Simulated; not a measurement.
## MnS2 monolayer: which magnetic order is lowest

Aim: find out whether MnS2 monolayer carries moments, and which collinear order costs least.

Calculated with an electronic-structure code; PBEsol with U = 2.4 eV on Mn d; plane-wave spin-polarised DFT, collinear, PAW, relaxation of atoms; PAW set soft_1.

This is a report of a sequence of runs, with most program output left out.

## 1. Set-up

The cell holds 3 atoms: 1 Mn and 2 S. Its edges and angles: a = 3.362 Å, b = 3.362 Å, c = 17.614 Å, α = 90.0°, β = 90.0°, γ = 120.0°. It derives from MnS2. one layer cut from the bulk crystal, unrelaxed, 15 A of vacuum. Vacuum lies along c.

As a file:

```cif
data_structure
_symmetry_space_group_name_H-M 'P 1'
_symmetry_Int_Tables_number 1
_cell_length_a 3.3622
_cell_length_b 3.3622
_cell_length_c 17.6141
_cell_angle_alpha 90.000
_cell_angle_beta 90.000
_cell_angle_gamma 120.000
_cell_volume 172.44
loop_
_atom_site_label
_atom_site_type_symbol
_atom_site_fract_x
_atom_site_fract_y
_atom_site_fract_z
_atom_site_occupancy
Mn1 Mn 0.00000 0.00000 0.50000 1
S2 S 0.33333 0.66667 0.57420 1
S3 S 0.66667 0.33333 0.42579 1
```

## 2. A first, coarse relaxation

The atoms that the input leaves free are moved downhill until their forces fall under the threshold; the cell stays fixed.

Contents of input.yaml:

```yaml
crystal:
  lattice:
    - [3.362158, 0.0, 0.0]
    - [-1.681079, 2.911714, 0.0]
    - [0.0, 0.0, 17.614128]
  atoms:
    - { symbol: Mn, position: [0.0, 0.0, 0.5], spin: 4.5 }
    - { symbol: S, position: [0.333333, 0.666667, 0.574205] }
    - { symbol: S, position: [0.666667, 0.333333, 0.425795] }
magnetization:
  spin_polarized: true
kpoints:
  mp_grid: { grid: [6, 6, 1] }
hamiltonian:
  xc: pbesol
  hubbard:
    sites: [{ species: Mn, l: d, u_eff: 2.4 }]
    projectors: ortho-atomic
  pseudopotentials: { kind: paw, paw: { folder: soft_1 }, xc_functional: pbe }
scf:
  occupations: { method: fermi_dirac, width: 0.1 }
  lower_state_search: "off"
relax:
  adjacent_minimum: "off"
  f_tol: 0.05
  max_steps: 40
```

Started as:

```
dft run input.yaml --threads 4 --pin off --max-ram 8192MiB --backend cpu --events-out ev --progress --plain --runs-dir out
```

The job ended after 2.5 s (4 threads of Arm Neoverse V1, shared host; peak memory 0.42 GiB).

No atom moved by 0.005 Å in the relaxation.

## 3. Relaxing the structure

input.yaml, the sections that differ from step 2:

```yaml
crystal:
  lattice:
    - [3.36215786, 0.0, 0.0]
    - [-1.68107893, 2.91171412, 0.0]
    - [0.0, 0.0, 17.614128]
  atoms:
    - { symbol: Mn, position: [0.0, 0.0, 0.5], spin: 4.5 }
    - { symbol: S, position: [0.33333333, 0.66666667, 0.574205] }
    - { symbol: S, position: [0.66666667, 0.33333333, 0.425795] }
kpoints:
  mp_grid: { grid: [10, 10, 1] }
relax:
  adjacent_minimum: "off"
  f_tol: 0.01
  max_steps: 60
# magnetization, hamiltonian, scf: as in step 2
```

The job ended after 3.2 s (4 threads; peak memory 0.48 GiB).

Hardly anything moved in the relaxation; the energy changed by under 0.2 meV an atom.

## 4. Run 1 (ferro +)

The first start has every moment pointing the same way.

input.yaml, the sections that differ from step 3:

```yaml
crystal:
  lattice:
    - [3.36215786, 0.0, 0.0]
    - [-1.68107893, 2.91171412, 0.0]
    - [0.0, 0.0, 17.614128]
  atoms:
    - { symbol: Mn, position: [0.0, 0.0, 0.5], spin: 4.5 }
    - { symbol: S, position: [0.33333333, 0.66666667, 0.57411165] }
    - { symbol: S, position: [0.66666667, 0.33333333, 0.42588835] }
scf:
  occupations: { method: fermi_dirac, width: 0.1 }
checkpoint:
  write: ground.run
  compress: false
  write_wavefunctions: false
  write_every: 100000
# magnetization, kpoints, hamiltonian: as in step 3
# relax: removed
```

The job ended after 2.4 s (4 threads; peak memory 0.45 GiB; 8.3 s of CPU time).

Site moment by atom:

```
atom  site moment (μB)
 Mn1              3.13
  S2             -0.15
  S3             -0.15
```

The run ends ferromagnetic, with moments up to 3.13 μB.

## 5. Order 2, typed as antiferro q=(0,1/2,0) +−

Wavevectors q are in fractions of the reciprocal vectors of the first cell as typed.

Opposed moments come next; the k mesh has the same density, so that energies compare.

The shells start from the occupation matrices of the lowest run so far, in the hope that the orders share one orbital state.

This order needs a doubled cell of 6 atoms.

Contents of input.yaml:

```yaml
crystal:
  lattice:
    - [3.36215786, 0.0, 0.0]
    - [-3.36215786, 5.82342824, 0.0]
    - [0.0, 0.0, 17.614128]
  atoms:
    - { symbol: Mn, position: [0.0, 0.0, 0.5], spin: 4.5 }
    - { symbol: Mn, position: [0.0, 0.5, 0.5], spin: -4.5 }
    - { symbol: S, position: [0.33333333, 0.333333335, 0.57411165] }
    - { symbol: S, position: [0.33333333, 0.833333335, 0.57411165] }
    - { symbol: S, position: [0.66666667, 0.166666665, 0.42588835] }
    - { symbol: S, position: [0.66666667, 0.666666665, 0.42588835] }
magnetization:
  spin_polarized: true
kpoints:
  mp_grid: { grid: [10, 5, 1] }
hamiltonian:
  xc: pbesol
  hubbard:
    occupation_matrices:
      a0_more:
        matrix:
          - [0.989, 0.0, 0.0, 0.0, 0.0]
          - [0.0, 0.8062, 0.0, 0.0, -0.1255]
          - [0.0, 0.0, 0.8062, -0.1255, 0.0]
          - [0.0, 0.0, -0.1255, 0.9051, 0.0]
          - [0.0, -0.1255, 0.0, 0.0, 0.9051]
      a0_less:
        matrix:
          - [0.0837, 0.0, 0.0, 0.0, 0.0]
          - [0.0, 0.2901, 0.0, 0.0, 0.1325]
          - [0.0, 0.0, 0.2901, 0.1325, 0.0]
          - [0.0, 0.0, 0.1325, 0.1903, 0.0]
          - [0.0, 0.1325, 0.0, 0.0, 0.1903]
    sites:
      - { site: 0, l: d, u_eff: 2.4, starting_ns: [{ spin: up, occupation_matrix: a0_more }, { spin: down, occupation_matrix: a0_less }] }
      - { site: 1, l: d, u_eff: 2.4, starting_ns: [{ spin: up, occupation_matrix: a0_less }, { spin: down, occupation_matrix: a0_more }] }
    projectors: ortho-atomic
  pseudopotentials: { kind: paw, paw: { folder: soft_1 }, xc_functional: pbe }
scf:
  occupations: { method: fermi_dirac, width: 0.1 }
  lower_state_search: "off"
checkpoint:
  write: ground.run
  compress: false
  write_wavefunctions: false
  write_every: 100000
```

Run time: 16 s. Hardware: 4 threads; peak memory 0.96 GiB; 60 s of CPU time.

Site moment by atom:

```
atom  site moment (μB)
 Mn1              3.03
 Mn2             -3.03
  S3              0.05
  S4             -0.05
  S5             -0.05
  S6              0.05
```

The run ends antiferromagnetic, with moments up to 3.03 μB, 21.2 meV an atom above the first run in free energy.

## 6. Energies of the orders

Lowest of the starts tried; no proof of the ground state. Ranking, by row:

```
             typed order        final state  order kept  energy over the lowest (meV an atom)  energy (meV a magnetic atom)  largest moment (μB)  net moment (μB a cell)  atoms
                 ferro +      ferromagnetic         yes                                     0                             0                3.134                   3.003      3
antiferro q=(0,1/2,0) +-  antiferromagnetic         yes                                 21.16                         63.49                3.033                       0      6
```

## 7. What came out

```json
{
  "lowest state found": "ferromagnetic (typed ferro +)",
  "largest site moment in that state": "3.13 μB",
  "net moment a cell in that state": "3 μB",
  "next state": "antiferromagnetic, 63.5 meV a magnetic atom higher"
}
```

Of the runs that finished, the ferromagnetic state from the start «ferro +» lies lowest, with moments up to 3.13 μB, 63 meV a magnetic atom below the next, an antiferromagnetic state. The moments on Mn change by no more than 4 % between the orders, so they keep their size.

What this leaves open: Only the starts of this study were tried, which is no proof of the ground state: further patterns and wavevectors are not in the ranking.

[Logs and program files are shortened in this print: banners, set-up blocks, solver, clock and traceback lines can be left out without a mark of their own.]

[Logs are printed without paths, hosts, clocks, repeated set-up lines and the standing remarks that a program may print on its own settings, such as how far it seeks lower states.]

[Hosts, paths, dates, database ids (printed as entryN), source tags and the programs' standing remarks are cut or masked in the printed files.]

[Where a cell is said to come from a database of computed structures, the database is the Materials Project.]
